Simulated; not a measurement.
## LiEu4B3N6: parallel and opposed starts

Aim: find out whether LiEu4B3N6 carries moments, and which collinear order costs least.

Program: an electronic-structure code. Level of theory: LDA with U = 3.6 eV on Eu f; plane-wave spin-polarised DFT, collinear, default PAW files, self-consistent single point. Results are calculated unless marked as measured.

### Step 1. Starting point

The structure is cubic, space group Im-3m (No. 229). Conventional cell: a = 7.425 Å, b = 7.425 Å, c = 7.425 Å, α = 90.00°, β = 90.00°, γ = 90.00°. Nearest to Li lie 6 N at 2.35 Å. Nearest to Eu lie 6 N at 2.67 Å and 6 B at 3.22 Å and 2 Li at 3.22 Å. Nearest to B lie 2 N at 1.37 Å and 8 Eu at 3.22 Å. N has 1 B at 1.37 Å and 1 Li at 2.35 Å and 4 Eu at 2.67 Å nearest. Farther neighbours and most contacts between anions are not listed.

Structure file:

```xyz
14
Lattice="-3.7125 3.7125 3.7125 3.7125 -3.7125 3.7125 3.7125 3.7125 -3.7125" Properties=species:S:1:pos:R:3 pbc="T T T"
Li    0.0000    0.0000    0.0000
Eu    1.8562    1.8562    1.8562
Eu   -1.8562    1.8562    1.8562
Eu    1.8562    1.8562   -1.8562
Eu    1.8562   -1.8562    1.8562
B     3.7125    0.0000    0.0000
B     0.0000    3.7125    0.0000
B     0.0000    0.0000    3.7125
N     2.3463    0.0000    0.0000
N     0.0000    2.3463    0.0000
N     5.0787    0.0000    0.0000
N     0.0000    5.0787    0.0000
N     0.0000    0.0000    2.3463
N     0.0000    0.0000    5.0787
```

### Step 2. Order 1, typed as ferro ++++

The density is converged from the given moments; the state reached depends on that start.

All moments start parallel, the simplest order.

File input.yaml:

```yaml
crystal:
  lattice:
    - [-3.7125, 3.7125, 3.7125]
    - [3.7125, -3.7125, 3.7125]
    - [3.7125, 3.7125, -3.7125]
  atoms:
    - { symbol: Li, position: [0.0, 0.0, 0.0] }
    - { symbol: Eu, position: [0.5, 0.5, 0.5], spin: 7.0 }
    - { symbol: Eu, position: [0.5, 0.0, 0.0], spin: 7.0 }
    - { symbol: Eu, position: [0.0, 0.0, 0.5], spin: 7.0 }
    - { symbol: Eu, position: [0.0, 0.5, 0.0], spin: 7.0 }
    - { symbol: B, position: [0.0, 0.5, 0.5] }
    - { symbol: B, position: [0.5, 0.0, 0.5] }
    - { symbol: B, position: [0.5, 0.5, 0.0] }
    - { symbol: "N", position: [0.0, 0.316, 0.316] }
    - { symbol: "N", position: [0.316, 0.0, 0.316] }
    - { symbol: "N", position: [0.0, 0.684, 0.684] }
    - { symbol: "N", position: [0.684, 0.0, 0.684] }
    - { symbol: "N", position: [0.316, 0.316, 0.0] }
    - { symbol: "N", position: [0.684, 0.684, 0.0] }
magnetization:
  spin_polarized: true
kpoints:
  mp_grid: { grid: [4, 4, 4] }
hamiltonian:
  xc: lda
  hubbard: { sites: [{ species: Eu, l: f, u_eff: 3.6 }] }
scf:
  occupations: { method: fermi_dirac, width: 0.1 }
  lower_state_search: "off"
checkpoint:
  write: ground.run
  compress: false
  write_wavefunctions: false
  write_every: 100000
```

Command:

```console
$ dft run input.yaml --threads 4 --pin off --max-ram 15360MiB --backend cpu --events-out ev --progress --plain --runs-dir out
```

Numbers of over 12 decimals in the logs are rounded to 6 here.

Log:

```text
Li: projections on atomic orbitals take those of the free atom 1s2 2s1, of charge +0.00 (hamiltonian.pseudopotentials.projection_atoms); the dataset's partial waves leave at most 8.9e-11 of an orbital's norm unspanned inside its sphere
Eu: projections on atomic orbitals take those of the free atom [Kr 4d10] 4f7 5s2 5p6 5d0 6s2, of charge +0.00 (hamiltonian.pseudopotentials.projection_atoms); the dataset's partial waves leave at most 1.0e-3 of an orbital's norm unspanned inside its sphere
B: projections on atomic orbitals take those of the free atom [He] 2s2 2p1, of charge +0.00 (hamiltonian.pseudopotentials.projection_atoms); the dataset's partial waves leave at most 3.0e-9 of an orbital's norm unspanned inside its sphere
N: projections on atomic orbitals take those of the free atom [He] 2s2 2p3, of charge +0.00 (hamiltonian.pseudopotentials.projection_atoms); the dataset's partial waves leave at most 9.3e-9 of an orbital's norm unspanned inside its sphere
Engine: dft, aarch64-unknown-linux-gnu
Pseudopotentials: kind: paw
Pseudopotential: Li, paw, valence charge 3, recommended cutoff 420 eV (normal), Li.paw
Pseudopotential: Eu, paw, valence charge 17, recommended cutoff 420 eV (normal), Eu.paw
Pseudopotential: B, paw, valence charge 3, recommended cutoff 420 eV (normal), B.paw
Pseudopotential: N, paw, valence charge 5, recommended cutoff 420 eV (normal), N.paw
Functional definition: SPW92
  exchange = slater_x
  correlation = pw_c
Crystal: 14 atoms, lattice volume = 204.672 Å³
Basis set: ecut = 420 eV, 3997 PW (Γ)
Bands: 83, of which v1, the nominal top of the filled ones, is band 55 counted from 1 (54 counted from 0)
Symmetry: 48 space group operations
Space group: Im-3m (ITA 229), of the structure as read, at distance tolerance 5.9e-5 Å
Magnetic group: BNS 229.140 (UNI 1642), of the structure as read, at distance tolerance 5.9e-5 Å
k-points: 8 of 64
Non-local potential: Li, projectors of the file, l = 0: 3, l = 1: 2, l = 2: 1
Non-local potential: Eu, projectors of the file, l = 0: 3, l = 1: 2, l = 2: 2, l = 3: 3
Non-local potential: B, projectors of the file, l = 0: 2, l = 1: 2, l = 2: 1
Non-local potential: N, projectors of the file, l = 0: 2, l = 1: 2, l = 2: 1
PAW form: soft (Blöchl's): semilocal exchange-correlation on the pseudo side does not see the compensation charge
PAW frozen core: Eu, regenerated for the run's functional, and the local potential with it (the file was generated under x = pbe(κ = 0.804, μ = 0.219515), c = pbe(β = 0.066725))
PAW frozen core: B, regenerated for the run's functional, and the local potential with it (the file was generated under x = pbe(κ = 0.804, μ = 0.219515), c = pbe(β = 0.066725))
PAW frozen core: N, regenerated for the run's functional, and the local potential with it (the file was generated under x = pbe(κ = 0.804, μ = 0.219515), c = pbe(β = 0.066725))
PAW one-centre angular grid: Li, 110 points (default); XC on 64 Gauss nodes
PAW one-centre angular grid: Eu, 590 points (default); XC on 64 Gauss nodes
PAW one-centre angular grid: B, 110 points (default); XC on 64 Gauss nodes
PAW one-centre angular grid: N, 110 points (default); XC on 64 Gauss nodes
Initial density: superposition of atomic densities (chi_scale 0.1, normalization cell, long waves kept (reshape's long-wave potential 0.00 eV rms))
Starting moments: Σ|m| = 28 μB on 4 of 14 sites
Initial wavefunctions: pseudopotential atomic-orbital guess
Functional: x = slater, c = lda
SCF iter   1: F=—  HF=-37173.483586 eV  |F-HF|=—  |Δ(HF+E_count)|=         —  Δρ=2.97e-1 (↑2.97e-1 ↓2.18e-1)  dr2=3.50e1  dr2_m=1.20e2  M=28.000 μB ∫|m|=28.748 μB  β_m=1.00  ethr=3.10e-3  ⟨swp⟩=6.6  Hψ=5148  notcnv=0  defer=1
preconditioner: auto → Resta (q_TF=auto, 2.460 Å⁻¹)  ε∞=5.2  [insulator: Δε(μ)=2.188 eV  Ē_g=12.642 eV  σ=0.100 eV  W_gap=1.00  n_scr=54 (ndim 8)  ℏωp=26.0 eV  f_vac=0.000  D(μ)=0.00/eV (n_scr^D=0)  ε∞_Penn≈5.2]
spin=Collinear: Resta preconditioning applied to the charge; magnetization (m = ρ↑ − ρ↓) channel mixes plain (no charge-response kernel on spin).
SCF iter   2: F=—  HF=-37139.565955 eV  |F-HF|=—  |Δ(HF+E_count)|=    3.39e1  Δρ=5.72e-2 (↑5.72e-2 ↓3.05e-2)  dr2=9.23e0  dr2_m=2.16e0  M=28.000 μB ∫|m|=28.564 μB  β_m=1.00  ethr=3.10e-3  ⟨swp⟩=4.1  Hψ=3576  notcnv=0  defer=118
SCF iter   3: F=—  HF=-37149.920591 eV  |F-HF|=—  |Δ(HF+E_count)|=    1.04e1  Δρ=1.50e-2 (↑1.50e-2 ↓1.43e-2)  dr2=1.44e0  dr2_m=2.65e-2  M=27.999 μB ∫|m|=28.528 μB  β_m=1.00  ethr=3.10e-3  ⟨swp⟩=4.9  Hψ=3840  notcnv=0  defer=104
SCF iter   4: F=—  HF=-37161.198143 eV  |F-HF|=—  |Δ(HF+E_count)|=    1.13e1  Δρ=5.92e-3 (↑4.44e-3 ↓5.92e-3)  dr2=1.90e-1  dr2_m=1.82e-2  M=27.999 μB ∫|m|=28.528 μB  β_m=0.30  ethr=1.31e-3  ⟨swp⟩=4.2  Hψ=2996  notcnv=0  defer=102
SCF iter   5: F=—  HF=-37167.849258 eV  |F-HF|=—  |Δ(HF+E_count)|=    6.65e0  Δρ=5.97e-3 (↑5.97e-3 ↓5.47e-3)  dr2=3.67e-2  dr2_m=5.34e-2  M=27.995 μB ∫|m|=28.484 μB  β_m=0.30  ethr=1.73e-4  ⟨swp⟩=4.2  Hψ=3178  notcnv=0  defer=101
SCF iter   6: F=—  HF=-37170.058964 eV  |F-HF|=—  |Δ(HF+E_count)|=    2.21e0  Δρ=4.91e-3 (↑4.43e-3 ↓4.91e-3)  dr2=1.04e-2  dr2_m=3.91e-2  M=27.994 μB ∫|m|=28.474 μB  β_m=0.30  ethr=3.33e-5  ⟨swp⟩=4.8  Hψ=2843  notcnv=0  defer=99
SCF iter   7: F=—  HF=-37171.036978 eV  |F-HF|=—  |Δ(HF+E_count)|=   9.78e-1  Δρ=5.04e-3 (↑5.04e-3 ↓3.88e-3)  dr2=5.00e-3  dr2_m=3.65e-2  M=27.991 μB ∫|m|=28.461 μB  β_m=0.30  ethr=9.45e-6  ⟨swp⟩=3.4  Hψ=2657  notcnv=0  defer=99
SCF iter   8: F=—  HF=-37171.513594 eV  |F-HF|=—  |Δ(HF+E_count)|=   4.77e-1  Δρ=3.51e-3 (↑2.23e-3 ↓3.51e-3)  dr2=5.75e-3  dr2_m=1.45e-2  M=27.995 μB ∫|m|=28.469 μB  β_m=0.30  ethr=4.55e-6  ⟨swp⟩=2.4  Hψ=2490  notcnv=0  defer=97
SCF iter   9: F=—  HF=-37171.739233 eV  |F-HF|=—  |Δ(HF+E_count)|=   2.26e-1  Δρ=2.78e-3 (↑2.16e-3 ↓2.78e-3)  dr2=1.09e-3  dr2_m=1.13e-2  M=27.994 μB ∫|m|=28.464 μB  β_m=0.30  ethr=4.55e-6  ⟨swp⟩=2.7  Hψ=2458  notcnv=0  defer=99
Mixer restart at iter 9: flushing history
spin-set hold released at iteration 9 (site moments contracting): the magnetisation degrees of freedom join the quasi-Newton model from the next iteration; the mixer history was flushed
SCF iter  10: F=—  HF=-37171.848041 eV  |F-HF|=—  |Δ(HF+E_count)|=   1.09e-1  Δρ=2.19e-3 (↑1.97e-3 ↓2.19e-3)  dr2=1.16e-4  dr2_m=8.13e-3  M=27.993 μB ∫|m|=28.462 μB  β_m=0.62  ethr=9.95e-7  ⟨swp⟩=2.8  Hψ=2429  notcnv=0  defer=99
SCF iter  11: F=—  HF=-37171.959606 eV  |F-HF|=—  |Δ(HF+E_count)|=   1.12e-1  Δρ=5.02e-4 (↑3.91e-4 ↓5.02e-4)  dr2=9.40e-4  dr2_m=1.25e-4  M=27.994 μB ∫|m|=28.467 μB  β_m=0.57  ethr=1.06e-7  ⟨swp⟩=3.1  Hψ=3224  notcnv=0  defer=103
SCF iter  12: F=—  HF=-37171.959683 eV  |F-HF|=—  |Δ(HF+E_count)|=   7.72e-5  Δρ=5.28e-4 (↑5.28e-4 ↓2.29e-4)  dr2=1.62e-4  dr2_m=2.64e-4  M=27.993 μB ∫|m|=28.463 μB  β_m=0.66  ethr=1.06e-7  ⟨swp⟩=3.1  Hψ=2465  notcnv=0  defer=104
SCF iter  13: F=—  HF=-37171.959676 eV  |F-HF|=—  |Δ(HF+E_count)|=   7.84e-6  Δρ=1.84e-4 (↑1.84e-4 ↓8.15e-5)  dr2=2.04e-5  dr2_m=3.23e-5  M=27.993 μB ∫|m|=28.465 μB  β_m=0.83  ethr=1.06e-7  ⟨swp⟩=2.0  Hψ=1600  notcnv=0  defer=103
SCF iter  14: F=—  HF=-37171.959821 eV  |F-HF|=—  |Δ(HF+E_count)|=   1.45e-4  Δρ=2.06e-5 (↑2.06e-5 ↓1.20e-5)  dr2=2.98e-7  dr2_m=4.63e-7  M=27.993 μB ∫|m|=28.466 μB  β_m=0.88  ethr=1.85e-8  ⟨swp⟩=2.0  Hψ=1675  notcnv=0  defer=103
SCF iter  15: F=-37171.959821 eV  HF=-37171.959821 eV  |F-HF|=3.73e-8  |Δ(HF+E_count)|=   6.26e-8  Δρ=3.70e-6 (↑3.70e-6 ↓1.69e-6)  dr2=4.54e-8  dr2_m=6.04e-9  M=27.993 μB ∫|m|=28.466 μB  ethr=9.09e-11  ⟨swp⟩=17.2  Hψ=7034  notcnv=0
SCF 1 converged in 15 iterations: F = -37171.959821 eV  dr2 = 4.54e-8
  greatest PAW one-centre occupation: 1.000 electrons in one spin orbital (limit 2), on the Eu atom at site 2 (counted from 0), in its partial waves of l = 0
SCF converged after 15 iterations
Magnetization: 27.9932 μB (68.9966 up, 41.0034 down)
Absolute magnetization: 28.4662 μB (∫|ρ↑−ρ↓|, with the PAW one-centre terms)
Spin contamination: 0.0365 ħ² per cell (⟨S²⟩ above its minimum at these occupations)
Per-site moments (μB) at R_I (Å): [(0.00574446, 0.967849), (6.748411, 1.101574), (6.748411, 1.101574), (6.748411, 1.101574), (6.748411, 1.101574), (0.000979975, 0.5635575), (0.000979975, 0.5635575), (0.000979975, 0.5635575), (-0.025744, 0.5635575), (-0.025744, 0.5635575), (-0.025744, 0.563558), (-0.025744, 0.563558), (-0.025744, 0.5635575), (-0.025744, 0.563558)]
Free energy (F): -37171.959821 eV
Harris-Foulkes:  -37171.959821 eV  (|F-HF|=3.73e-8)
Internal energy: -37171.944313 eV  (E = F + TS)
E sigma→0 (E₀):  -37171.952067 eV
Entropy (-TS):   -0.015508 eV (-1.108 meV/atom)
Fermi energy:    10.494919 eV
--- Per-component energies (eV) ---
  E_band       = -53.593384
  E_kinetic    = 2347.840506
  E_local      = -9083.407264  (includes V_loc(G=0)·N_el)
  E_nonlocal   = 2225.423236
  E_hartree    = 3478.531497
  E_xc         = -1161.656883
  E_vxc        = -1388.089556  (∫ρ·V_xc dr)
  E_hubbard    = 0.694021  (on-site DFT+U / exact-exchange correction)
  E_vhub       = -48.627116  (the Hubbard potential's part of the band-sum identity)
  E_paw        = -25709.962584  (= ΣΔE_a)
  E_vpaw       = -1063.801472  (= ΣTr[D̂ρ^β])
  E_aug_tail   = 0.000542  (compensation charges beyond the density's cutoff)
  E_ewald      = -9274.564705
  E_core_change = 5.157321  (= ΣΔE_core)
  E_smearing   = -0.015508  (= −TS)
  E_closure    = 0.000000  (closes the sum)
  Σ components = -37171.959821   (vs F -37171.959821, Δ=0.00e0)
Occupation matrices written to <dir>
```

Elapsed: 12 s, on 4 threads of Arm Neoverse V1, shared host; peak memory 0.9 GiB.

Site moment by atom:

| atom | site moment (μB) |
| --- | --- |
| Li1 | 0.01 |
| Eu2 | 6.75 |
| Eu3 | 6.75 |
| Eu4 | 6.75 |
| Eu5 | 6.75 |
| B6 | 0.00 |
| B7 | 0.00 |
| B8 | 0.00 |
| N9 | -0.03 |
| N10 | -0.03 |
| N11 | -0.03 |
| N12 | -0.03 |
| N13 | -0.03 |
| N14 | -0.03 |

The run ends ferromagnetic, with moments up to 6.75 μB.

### Step 3. Start 2: antiferro ++−−

Opposed moments come next; the k mesh has the same density, so that energies compare.

input.yaml: that of step 2 with these lines changed.

```diff
@@ -9,4 +9,4 @@
     - { symbol: Eu, position: [0.5, 0.0, 0.0], spin: 7.0 }
-    - { symbol: Eu, position: [0.0, 0.0, 0.5], spin: 7.0 }
-    - { symbol: Eu, position: [0.0, 0.5, 0.0], spin: 7.0 }
+    - { symbol: Eu, position: [0.0, 0.0, 0.5], spin: -7.0 }
+    - { symbol: Eu, position: [0.0, 0.5, 0.0], spin: -7.0 }
     - { symbol: B, position: [0.0, 0.5, 0.5] }
```

Log:

```text
[...]
Crystal: 14 atoms, lattice volume = 204.672 Å³
Basis set: ecut = 420 eV, 3997 PW (Γ)
Bands: 83, of which v1, the nominal top of the filled ones, is band 55 counted from 1 (54 counted from 0)
Symmetry: 8 space group operations
[...]
k-points: 18 of 64
[...]
Starting moments: Σ|m| = 28 μB on 4 of 14 sites
Starting magnetic order: altermagnet, d-wave, planar spin-momentum locking; spin-degenerate planes through Γ normal to [1 0 1], [1 1 0] of the run's lattice
[...]
SCF iter   1: F=—  HF=-37173.929641 eV  |F-HF|=—  |Δ(HF+E_count)|=         —  Δρ=2.61e-1 (↑2.61e-1 ↓2.61e-1)  dr2=3.51e1  dr2_m=1.20e2  M=0.000 μB ∫|m|=28.424 μB  β_m=1.00  ethr=3.10e-3  ⟨swp⟩=6.2  Hψ=12356  notcnv=0  defer=10
[...]
SCF iter  15: F=-37171.907982 eV  HF=-37171.907982 eV  |F-HF|=1.58e-8  |Δ(HF+E_count)|=   5.63e-7  Δρ=3.11e-6 (↑3.09e-6 ↓3.11e-6)  dr2=1.34e-8  dr2_m=1.54e-8  M=0.000 μB ∫|m|=28.005 μB  ethr=9.09e-11  ⟨swp⟩=22.6  Hψ=22849  notcnv=0
SCF 1 converged in 15 iterations: F = -37171.907982 eV  dr2 = 1.34e-8
[...]
SCF converged after 15 iterations
Magnetization: 0.0000 μB (55.0000 up, 55.0000 down)
Absolute magnetization: 28.0049 μB (∫|ρ↑−ρ↓|, with the PAW one-centre terms)
[...]
Per-site moments (μB) at R_I (Å): [(6.917306684689825e-11, 0.967849), (6.740253, 1.101574), (6.740253, 1.101574), (-6.740253, 1.101574), (-6.740253, 1.101574), (-3.691257594278485e-9, 0.5635575), (-1.8351307318170091e-9, 0.5635575), (-1.83513053523024e-9, 0.5635575), (1.1927821910561191e-8, 0.5635575), (6.906767133842216e-9, 0.5635575), (1.1927822152476517e-8, 0.563558), (6.906767228689931e-9, 0.563558), (6.906767090524028e-9, 0.5635575), (6.906766909462346e-9, 0.563558)]
Free energy (F): -37171.907982 eV
[...]
Internal energy: -37171.890437 eV  (E = F + TS)
E sigma→0 (E₀):  -37171.899210 eV
Entropy (-TS):   -0.017546 eV (-1.253 meV/atom)
Fermi energy:    10.461501 eV
[...]
Occupation matrices written to <dir>
```

Wall time 20 s (4 threads); peak memory 1.2 GiB.

Site moment by atom:

| atom | site moment (μB) |
| --- | --- |
| Li1 | 0.00 |
| Eu2 | 6.74 |
| Eu3 | 6.74 |
| Eu4 | -6.74 |
| Eu5 | -6.74 |
| B6 | 0.00 |
| B7 | 0.00 |
| B8 | 0.00 |
| N9 | 0.00 |
| N10 | 0.00 |
| N11 | 0.00 |
| N12 | 0.00 |
| N13 | 0.00 |
| N14 | 0.00 |

The run ends antiferromagnetic, with moments up to 6.74 μB, 3.70 meV an atom above the first run in free energy.

### Step 4. Order 3, typed as ferri +++−

The density is converged from the given moments; the state reached depends on that start.

input.yaml: that of step 3 with these lines changed.

```diff
@@ -9,3 +9,3 @@
     - { symbol: Eu, position: [0.5, 0.0, 0.0], spin: 7.0 }
-    - { symbol: Eu, position: [0.0, 0.0, 0.5], spin: -7.0 }
+    - { symbol: Eu, position: [0.0, 0.0, 0.5], spin: 7.0 }
     - { symbol: Eu, position: [0.0, 0.5, 0.0], spin: -7.0 }
```

Log:

```text
[...]
Crystal: 14 atoms, lattice volume = 204.672 Å³
Basis set: ecut = 420 eV, 3997 PW (Γ)
Bands: 83, of which v1, the nominal top of the filled ones, is band 55 counted from 1 (54 counted from 0)
Symmetry: 12 space group operations
[...]
k-points: 13 of 64
[...]
Starting moments: Σ|m| = 28 μB on 4 of 14 sites
[...]
Free energy (F): -37171.920987 eV
[...]
Internal energy: -37171.904424 eV  (E = F + TS)
E sigma→0 (E₀):  -37171.912706 eV
Entropy (-TS):   -0.016562 eV (-1.183 meV/atom)
Fermi energy:    10.472127 eV
[...]
Occupation matrices written to <dir>
[key lines of the parts left out:]
SCF converged after 16 iterations
Magnetization: 13.9956 μB (61.9978 up, 48.0022 down)
```

Run time: 17 s. Hardware: 4 threads; peak memory 1.1 GiB.

Site moment by atom:

| atom | site moment (μB) |
| --- | --- |
| Li1 | 0.00 |
| Eu2 | 6.74 |
| Eu3 | 6.74 |
| Eu4 | 6.74 |
| Eu5 | -6.74 |
| B6 | 0.00 |
| B7 | 0.00 |
| B8 | 0.00 |
| N9 | -0.01 |
| N10 | -0.01 |
| N11 | -0.01 |
| N12 | -0.01 |
| N13 | -0.01 |
| N14 | -0.01 |

The run ends ferrimagnetic, with moments up to 6.74 μB, 2.77 meV an atom above the first run in free energy.

### Step 5. The states side by side

Lowest of the starts tried; no proof of the ground state. Ranking, by row:

| typed order | final state | order kept | energy over the lowest (meV an atom) | energy (meV a magnetic atom) | largest moment (μB) | net moment (μB a cell) | atoms |
| --- | --- | --- | --- | --- | --- | --- | --- |
| ferro ++++ | ferromagnetic | yes | 0 | 0 | 6.748 | 27.99 | 14 |
| ferri +++- | ferrimagnetic | yes | 2.774 | 9.709 | 6.744 | 14 | 14 |
| antiferro ++-- | antiferromagnetic | yes | 3.703 | 12.96 | 6.74 | 0 | 14 |

### Step 6. Check by the couplings

Couplings from a run on the lowest state (constrained moments), for some of the shells:

| pair | distance (Å) | mean J (meV) | range within the shell (meV) |
| --- | --- | --- | --- |
| Eu–Eu | 3.71 | 1.45 | 0 |
| Eu–Eu | 5.25 | 0.0900 | 0.070 |
| Eu–Eu | 6.43 | 0.0642 | 0.078 |
| Eu–Eu | 7.42 | 0.0181 | 0 |
| Eu–Eu | 8.30 | 0.00442 | 0 |
| Eu–Eu | 9.09 | 0.00291 | 0 |

With E = −Σ J e·e over ordered pairs, summed pair by pair out to 10.50 Å, the orders cost (meV a magnetic atom):

| typed order | self-consistent | from the couplings |
| --- | --- | --- |
| ferro ++++ | 0.0 | 0.0 |
| ferri +++- | 9.7 | 10.0 |
| antiferro ++-- | 13.0 | 13.3 |

### Step 7. Results

* lowest state found: ferromagnetic (typed ferro ++++)
* largest site moment in that state: 6.75 μB
* net moment a cell in that state: 28.0 μB
* next state: ferrimagnetic, 9.71 meV a magnetic atom higher

**Reading.** Of the runs that finished, the ferromagnetic state from the start «ferro ++++» lies lowest, with moments up to 6.75 μB, 9.7 meV a magnetic atom below the next, a ferrimagnetic state. The moments on Eu change by no more than 1 % between the orders, so they keep their size. The couplings rank the orders as the self-consistent runs do; the largest miss is 0.320 meV, on an order at 13.0 meV.

What this leaves open: Only free energies at a smearing of 0.1 eV are compared; with states at the Fermi level the differences shift at zero width. Only the starts of this study were tried, which is no proof of the ground state: further patterns and wavevectors are not in the ranking. The cell is a database entry; whether it is the phase that this substance takes at low temperature was not checked, so the results belong to this structure alone. The program's own search for lower states was off in the run that this rests on. The 4f shell is half filled, so it carries no orbital moment to first order.

[Logs and program files are shortened in this print: banners, set-up blocks, solver, clock and traceback lines can be left out without a mark of their own.]

[Logs are printed without paths, hosts, clocks, repeated set-up lines and the standing remarks that a program may print on its own settings, such as how far it seeks lower states.]

[Hosts, paths, dates, database ids (printed as entryN), source tags and the programs' standing remarks are cut or masked in the printed files.]

[Where a cell is said to come from a database of computed structures, the database is the Materials Project.]
